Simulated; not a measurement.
## CuCl (R3m): Hubbard U and Hund's J by constrained RPA

Aim: U, U′ and J for the Cu d shell of CuCl (R3m).

Program: an electronic-structure code. Level of theory: non-magnetic LDA, then constrained RPA, plane waves, PAW. Results are calculated unless marked as measured.

### Step 1. Set-up

It takes space group R3m (No. 160, trigonal). The conventional cell has a = 3.834 Å, b = 3.834 Å, c = 9.206 Å, α = 90.00°, β = 90.00°, γ = 120.00°. Cu has 4 Cl at 2.32 to 2.38 Å nearest. Nearest to Cl lie 4 Cu at 2.32 to 2.38 Å. Farther neighbours and most contacts between anions are not listed.

The cell and positions are those that the Materials Project relaxed with its own functionals (PBE, PBE+U or r2SCAN), kept fixed. This is not the form that CuCl usually takes at ambient conditions. The default PAW set here is soft_2. Its files were made with PBE.

### Step 2. LDA bands and orbital weights

This step: DFT, LDA, plane waves, PAW.

Contents of input.yaml:

```yaml
crystal:
  lattice:
    - [-2.67431537, -2.67431537, -0.11312319]
    - [-2.59987936, 0.11139289, -2.74680563]
    - [0.11139289, -2.59987936, -2.74680563]
  atoms:
    - { symbol: Cu, position: [0.987294, 0.987294, 0.987294] }
    - { symbol: Cl, position: [0.245706, 0.245706, 0.245706] }
kpoints:
  mp_grid: { grid: [12, 12, 12] }
  band_path:
    path:
      - [[0.0, 0.0, 0.0], [0.5, 0.5, 0.5], [0.74659029, 0.25340971, 0.5]]
      - [[0.5, -0.25340971, 0.25340971], [0.5, 0.0, 0.0], [0.0, 0.0, 0.0], [0.37670485, -0.37670485, 0.0]]
      - [[0.62329515, 0.0, 0.37670485], [0.5, 0.0, 0.5], [0.0, 0.0, 0.0]]
    npoints: 10
hamiltonian:
  xc: lda
scf:
  occupations: { method: gaussian, width: 0.08 }
  n_extra_bands: 19
  max_iter: 150
output:
  eigenvalues: true
  forces: true
  stress: true
  fatbands: true
  write_density: true
  write_potential: true
  elf: true
  volumetric_format: npy
```

Launch:

```
$ dft run input.yaml --threads 4 --pin off --max-ram 9216MiB --backend cpu --events-out ev --progress --plain --runs-dir out
```

Numbers of over 12 decimals in the logs are rounded to 6 here.

What it wrote:

```text
scf.n_extra_bands = 19 over 13 filled bands (N_el = 26.0): the run solves 32 bands
Engine: dft, aarch64-unknown-linux-gnu
Pseudopotentials: kind: paw
Pseudopotential: Cu, paw, valence charge 19, recommended cutoff 420 eV (normal), Cu.paw
Pseudopotential: Cl, paw, valence charge 7, recommended cutoff 420 eV (normal), Cl.paw
Functional definition: SPW92
  exchange = slater_x
  correlation = pw_c
Crystal: 2 atoms, lattice volume = 39.070 Å³
Basis set: ecut = 420 eV, 749 PW (Γ)
Bands: 32, of which v1, the nominal top of the filled ones, is band 13 counted from 1 (12 counted from 0)
Symmetry: 6 space group operations
Space group: R3m (ITA 160), of the structure as read, at distance tolerance 3.4e-5 Å
k-points: 189 of 1728 (time reversal used)
Non-local potential: Cu, projectors of the file, l = 0: 3, l = 1: 2, l = 2: 3, l = 3: 1
Non-local potential: Cl, projectors of the file, l = 0: 2, l = 1: 2, l = 2: 2
PAW form: soft (Blöchl's): semilocal exchange-correlation on the pseudo side does not see the compensation charge
PAW frozen core: Cu, regenerated for the run's functional, and the local potential with it (the file was generated under x = pbe(κ = 0.804, μ = 0.219515), c = pbe(β = 0.066725))
PAW frozen core: Cl, regenerated for the run's functional, and the local potential with it (the file was generated under x = pbe(κ = 0.804, μ = 0.219515), c = pbe(β = 0.066725))
PAW one-centre angular grid: Cu, 590 points (default); XC on 64 Gauss nodes
PAW one-centre angular grid: Cl, 110 points (default); XC on 64 Gauss nodes
Initial density: superposition of atomic densities (neutral atoms: chi_scale 0, normalization atom), corrected by the library's trained network
Initial wavefunctions: pseudopotential atomic-orbital guess
Functional: x = slater, c = lda
SCF iter   1: F=—  HF=-7600.504995 eV  |F-HF|=—  |Δ(HF+E_count)|=         —  Δρ=1.60e-2  dr2=5.57e-2  ethr=1.77e-3  ⟨swp⟩=5.1  Hψ=28307  notcnv=0  defer=1614
preconditioner: auto → none  [insulator: Δε(μ)=0.238 eV  Ē_g=21.630 eV  σ=0.080 eV  W_gap=0.96  n_scr=14 (ndim 8)  ℏωp=25.2 eV  f_vac=0.139  D(μ)=0.00/eV (n_scr^D=0)  ε∞_Penn≈2.4]
SCF iter   2: F=—  HF=-7600.505555 eV  |F-HF|=—  |Δ(HF+E_count)|=   5.60e-4  Δρ=1.48e-2  dr2=5.48e-2  ethr=2.14e-4  ⟨swp⟩=3.0  Hψ=10989  notcnv=0  defer=2619
SCF iter   3: F=—  HF=-7600.490120 eV  |F-HF|=—  |Δ(HF+E_count)|=   1.54e-2  Δρ=4.45e-3  dr2=3.58e-3  ethr=2.11e-4  ⟨swp⟩=2.1  Hψ=5448  notcnv=0  defer=2619
SCF iter   4: F=—  HF=-7600.489470 eV  |F-HF|=—  |Δ(HF+E_count)|=   6.51e-4  Δρ=1.26e-3  dr2=2.49e-4  ethr=1.38e-5  ⟨swp⟩=1.0  Hψ=7563  notcnv=0  defer=2537
SCF iter   5: F=—  HF=-7600.489423 eV  |F-HF|=—  |Δ(HF+E_count)|=   4.69e-5  Δρ=1.19e-4  dr2=3.03e-6  ethr=9.58e-7  ⟨swp⟩=1.0  Hψ=3431  notcnv=0  defer=2537
SCF iter   6: F=—  HF=-7600.489416 eV  |F-HF|=—  |Δ(HF+E_count)|=   7.35e-6  Δρ=9.69e-6  dr2=2.53e-8  ethr=3.85e-10  ⟨swp⟩=12.1  Hψ=43468  notcnv=0
SCF iter   7: F=-7600.489416 eV  HF=-7600.489416 eV  |F-HF|=2.77e-10  |Δ(HF+E_count)|=   7.46e-9  Δρ=2.63e-6  dr2=1.28e-9  ethr=9.74e-11  ⟨swp⟩=5.0  Hψ=20594  notcnv=0
SCF 1 converged in 7 iterations: F = -7600.489416 eV  dr2 = 1.28e-9
  greatest PAW one-centre occupation: 1.000 electrons in one spin orbital (limit 2), on the Cu atom at site 0 (counted from 0), in its partial waves of l = 1
NSCF: frozen V_eff on 73 k-points
SCF converged after 7 iterations
Free energy (F): -7600.489416 eV
Harris-Foulkes:  -7600.489416 eV  (|F-HF|=2.77e-10)
Internal energy: -7600.489415 eV  (E = F + TS)
E sigma→0 (E₀):  -7600.489416 eV
Entropy (-TS):   -0.000000 eV (-0.000 meV/atom)
Fermi energy:    7.362548 eV
--- Per-component energies (eV) ---
  E_band       = -522.219443
  E_kinetic    = 461.840181
  E_local      = -5846.775425  (includes V_loc(G=0)·N_el)
  E_nonlocal   = 441.143182
  E_hartree    = 2565.779352
  E_xc         = -192.089257
  E_vxc        = -233.209979  (∫ρ·V_xc dr)
  E_paw        = -2232.892106  (= ΣΔE_a)
  E_vpaw       = -476.775141  (= ΣTr[D̂ρ^β])
  E_aug_tail   = 0.000301  (compensation charges beyond the density's cutoff)
  E_ewald      = -2798.135796
  E_core_change = 0.640152  (= ΣΔE_core)
  E_smearing   = -0.000000  (= −TS)
  E_closure    = -0.000000  (closes the sum)
  Σ components = -7600.489416   (vs F -7600.489416, Δ=0.00e0)
--- Forces (eV/Å), atoms counted from 1 ---
  atom   1  Cu    -0.02773783    -0.02773783    -0.03012292
  atom   2  Cl     0.02773976     0.02773976     0.03012501
  max |Σ_I F_I| component: 2.09e-6 eV/Å
--- Stress (GPa, compression-positive) ---
       -5.836574       0.166045       0.180323
        0.166045      -5.836574       0.180323
        0.180323       0.180323      -5.806791
  P = ⅓ Tr σ = -5.8266 GPa (-58.266 kbar)
--- Band table (eV; the first three rows and the last of 189) ---
  k-point 0: bands = [... 9 lower, 5.5304, 7.0261, 7.1540, 7.1540, 7.5568, 13.6239, 13.6239, 13.9422, ... 15 higher]
  k-point 1: bands = [... 9 lower, 5.5262, 6.8704, 7.0249, 7.1091, 7.9458, 13.4776, 13.7357, 14.0052, ... 15 higher]
  k-point 2: bands = [... 9 lower, 5.5211, 6.5304, 6.9444, 6.9871, 8.6048, 13.1811, 14.0100, 14.1774, ... 15 higher]
  k-point 188: bands = [... 9 lower, 5.6184, 5.7319, 6.6111, 6.6111, 9.7606, 13.9073, 13.9822, 13.9822, ... 15 higher]
```

Wall time 8.4 s (4 threads of Arm Neoverse V1, shared host); peak memory 0.53 GiB; 32 s of CPU time.

This step gave:

```
pressure             : -5.827 GPa
filled bands         : 13
gap                  : 0.4028 eV
valence top at       : Γ
conduction bottom at : Γ
least direct gap     : 0.4028 eV
```

The gap is direct, at Γ. The pressure of -6 GPa says that this functional would shrink the cell; it is kept.

Electronic bands along the path, in eV, zero at the Fermi level:

| point | band 10 | band 11 | band 12 | band 13 | band 14 | band 15 | band 16 | band 17 |
| --- | --- | --- | --- | --- | --- | --- | --- | --- |
| Γ | -1.83 | -0.34 | -0.21 | -0.21 | 0.19 | 6.26 | 6.26 | 6.58 |
| halfway | -1.83 | -1.12 | -0.46 | -0.46 | 1.84 | 5.72 | 6.74 | 6.74 |
| T | -1.74 | -1.63 | -0.75 | -0.75 | 2.40 | 6.54 | 6.62 | 6.62 |
| halfway | -1.78 | -1.61 | -1.20 | -0.94 | 3.70 | 5.19 | 6.66 | 7.80 |
| H2 | -1.93 | -1.65 | -1.45 | -1.09 | 4.69 | 5.00 | 7.01 | 7.48 |
| jump to H0 | -1.93 | -1.65 | -1.45 | -1.09 | 4.69 | 5.00 | 7.01 | 7.48 |
| halfway | -1.82 | -1.65 | -1.27 | -0.97 | 3.91 | 5.33 | 6.71 | 7.97 |
| L | -1.76 | -1.71 | -0.92 | -0.82 | 2.60 | 6.47 | 6.78 | 6.96 |
| halfway | -1.83 | -1.17 | -0.54 | -0.53 | 1.90 | 5.68 | 6.91 | 6.93 |
| Γ | -1.83 | -0.34 | -0.21 | -0.21 | 0.19 | 6.26 | 6.26 | 6.58 |
| halfway | -1.80 | -1.29 | -1.05 | -0.53 | 2.74 | 5.65 | 6.42 | 7.24 |
| S0 | -1.76 | -1.69 | -1.36 | -1.19 | 3.96 | 4.75 | 7.73 | 8.91 |
| jump to S2 | -1.76 | -1.69 | -1.36 | -1.19 | 3.96 | 4.75 | 7.73 | 8.91 |
| halfway | -1.78 | -1.67 | -1.38 | -1.34 | 3.38 | 4.31 | 8.17 | 9.94 |
| F | -1.71 | -1.64 | -1.43 | -1.41 | 3.04 | 4.16 | 8.40 | 10.67 |
| halfway | -1.74 | -0.98 | -0.87 | -0.87 | 2.51 | 4.64 | 7.84 | 7.86 |
| Γ | -1.83 | -0.34 | -0.21 | -0.21 | 0.19 | 6.26 | 6.26 | 6.58 |

Of the projections kept (Cu 3d, Cl 3p), the largest for each band there; the rest of the weight can lie on other orbitals:

| point | band 10 | band 11 | band 12 | band 13 | band 14 | band 15 | band 16 | band 17 |
| --- | --- | --- | --- | --- | --- | --- | --- | --- |
| Γ | Cu 3d 1.00 | Cu 3d 0.68 | Cu 3d 0.70 | Cu 3d 0.70 | Cu 3d 0.02 | - | - | - |
| T | Cu 3d 0.99 | Cu 3d 0.96 | Cu 3d 0.77 | Cu 3d 0.77 | Cl 3p 0.09 | Cl 3p 0.04 | Cu 3d 0.01 | Cu 3d 0.01 |
| H2 | Cu 3d 0.99 | Cu 3d 0.98 | Cu 3d 0.96 | Cu 3d 0.87 | Cl 3p 0.04 | Cl 3p 0.19 | Cu 3d 0.01 | Cu 3d 0.01 |
| H0 | Cu 3d 0.99 | Cu 3d 0.98 | Cu 3d 0.96 | Cu 3d 0.87 | Cl 3p 0.04 | Cl 3p 0.19 | Cu 3d 0.01 | Cu 3d 0.01 |
| L | Cu 3d 0.98 | Cu 3d 0.98 | Cu 3d 0.78 | Cu 3d 0.76 | Cl 3p 0.11 | Cl 3p 0.05 | Cu 3d 0.01 | Cu 3d 0.01 |
| Γ | Cu 3d 1.00 | Cu 3d 0.68 | Cu 3d 0.70 | Cu 3d 0.70 | Cu 3d 0.02 | - | - | - |

ELF in the ac plane of the conventional cell at fractional y = 0.000, with atoms of Cu and Cl within 0.2 Å of it. It is the smooth field of the valence electrons, not physical close to the nuclei.

Values, 24 rows by 14 columns, each cell a mean:
```
0.51 0.36 0.22 0.15 0.13 0.14 0.18 0.20 0.17 0.13 0.13 0.17 0.26 0.44
0.19 0.17 0.15 0.13 0.10 0.07 0.06 0.06 0.06 0.08 0.12 0.14 0.16 0.18
0.32 0.32 0.28 0.21 0.12 0.05 0.03 0.02 0.03 0.07 0.16 0.24 0.30 0.33
0.81 0.78 0.72 0.56 0.31 0.12 0.05 0.03 0.07 0.19 0.42 0.64 0.75 0.80
0.73 0.80 0.83 0.76 0.51 0.22 0.09 0.07 0.12 0.32 0.64 0.81 0.83 0.77
0.39 0.64 0.83 0.81 0.57 0.25 0.12 0.11 0.15 0.36 0.71 0.84 0.77 0.52
0.57 0.74 0.84 0.78 0.47 0.20 0.13 0.13 0.14 0.28 0.63 0.83 0.82 0.67
0.81 0.82 0.79 0.62 0.30 0.15 0.14 0.15 0.14 0.18 0.43 0.72 0.81 0.82
0.70 0.66 0.54 0.33 0.16 0.13 0.15 0.15 0.14 0.13 0.22 0.42 0.60 0.69
0.30 0.25 0.17 0.10 0.08 0.10 0.12 0.12 0.11 0.09 0.08 0.13 0.20 0.28
0.05 0.04 0.03 0.04 0.07 0.11 0.14 0.14 0.13 0.09 0.05 0.03 0.03 0.04
0.01 0.01 0.02 0.07 0.15 0.25 0.32 0.35 0.30 0.22 0.11 0.04 0.02 0.01
0.01 0.02 0.05 0.15 0.30 0.43 0.52 0.55 0.49 0.38 0.23 0.10 0.03 0.01
0.01 0.03 0.07 0.18 0.33 0.46 0.53 0.55 0.51 0.41 0.27 0.13 0.05 0.02
0.02 0.03 0.08 0.17 0.27 0.33 0.37 0.37 0.36 0.31 0.23 0.13 0.05 0.02
0.02 0.03 0.07 0.12 0.17 0.20 0.20 0.20 0.20 0.19 0.16 0.10 0.05 0.02
0.02 0.03 0.05 0.09 0.12 0.13 0.13 0.13 0.13 0.13 0.11 0.07 0.04 0.02
0.02 0.02 0.03 0.06 0.08 0.10 0.10 0.10 0.10 0.09 0.07 0.04 0.03 0.02
0.03 0.03 0.03 0.05 0.07 0.10 0.12 0.12 0.11 0.09 0.06 0.04 0.03 0.03
0.10 0.09 0.08 0.09 0.16 0.26 0.33 0.35 0.30 0.22 0.13 0.08 0.08 0.10
0.17 0.15 0.13 0.15 0.28 0.45 0.56 0.58 0.52 0.39 0.21 0.13 0.13 0.16
0.24 0.20 0.15 0.15 0.29 0.52 0.65 0.68 0.61 0.43 0.21 0.14 0.17 0.22
0.54 0.38 0.21 0.14 0.22 0.43 0.60 0.63 0.55 0.34 0.16 0.16 0.27 0.46
0.84 0.57 0.27 0.16 0.16 0.28 0.41 0.46 0.36 0.22 0.14 0.19 0.37 0.72
```
Columns run along a (3.8 Å), rows up along c (9.2 Å), edges of the conventional cell, whose origin can differ from the input's. Atoms in or near the plane, at fractional coordinates: Cu at (0.00, 0.01), Cl at (0.00, 0.75).

Electrostatic potential energy in the ac plane of the conventional cell at fractional y = 0.000, with atoms of Cu and Cl within 0.2 Å of it. With pseudopotentials it is smooth inside the atoms' cores, unlike the true potential.

Ten even steps from '_' (-44 eV) to '@' (12 eV), each cell a mean:
```
__..==%%@@@@@@@@@@@@@@**::__
++**%%@@@@@@@@@@@@@@@@%%##++
%%%%@@@@@@@@@@@@@@@@@@@@@@%%
**##%%@@@@@@@@@@@@@@@@@@%%**
__::++%%@@@@@@@@@@@@@@##--..
____::##@@@@@@@@@@@@%%++..__
____--##@@@@@@@@@@@@%%**::__
==++##@@@@@@@@@@@@@@@@%%**==
%%@@@@@@@@@@@@@@@@@@@@@@@@%%
@@@@@@@@@@@@@@@@@@@@@@@@@@@@
@@@@@@@@@@@@@@@@@@@@@@@@@@@@
@@@@@@@@@@@@@@@@@@@@@@@@@@@@
@@@@@@@@@@@@@@@@@@@@@@@@@@@@
@@@@@@@@@@@@%%%%@@@@@@@@@@@@
@@@@@@@@@@@@%%%%%%@@@@@@@@@@
@@@@@@@@@@@@%%%%@@@@@@@@@@@@
@@@@@@@@@@@@@@@@@@@@@@@@@@@@
@@@@@@@@@@@@@@@@@@@@@@@@@@@@
@@@@@@@@@@@@@@@@@@@@@@@@@@@@
@@@@@@@@@@@@@@@@@@@@@@@@@@@@
@@@@@@@@@@@@@@@@@@@@@@@@@@@@
==**##@@@@@@@@@@@@@@@@%%##++
__..==##@@@@@@@@@@@@%%**::__
____::##@@@@@@@@@@@@%%++..__
```
Columns run along a (3.8 Å; values clipped at the 3rd and 97th percentile), rows up along c (9.2 Å), edges of the conventional cell, whose origin can differ from the input's. Atoms in or near the plane, at fractional coordinates: Cu at (0.00, 0.01), Cl at (0.00, 0.75).

(Continued in part 2 of 2.)

[Paths, hosts, dates, memory and timing lines, banners, echoed tables and standing remarks are left out of the program output.]

[Logs are printed without paths, hosts, clocks, repeated set-up lines and the standing remarks that a program may print on its own settings, such as how far it seeks lower states.]

[Runs of the session that timed out or met a known fault of the program may be left out.]

[Hosts, paths, dates, database ids (printed as entryN), source tags and the programs' standing remarks are cut or masked in the printed files.]
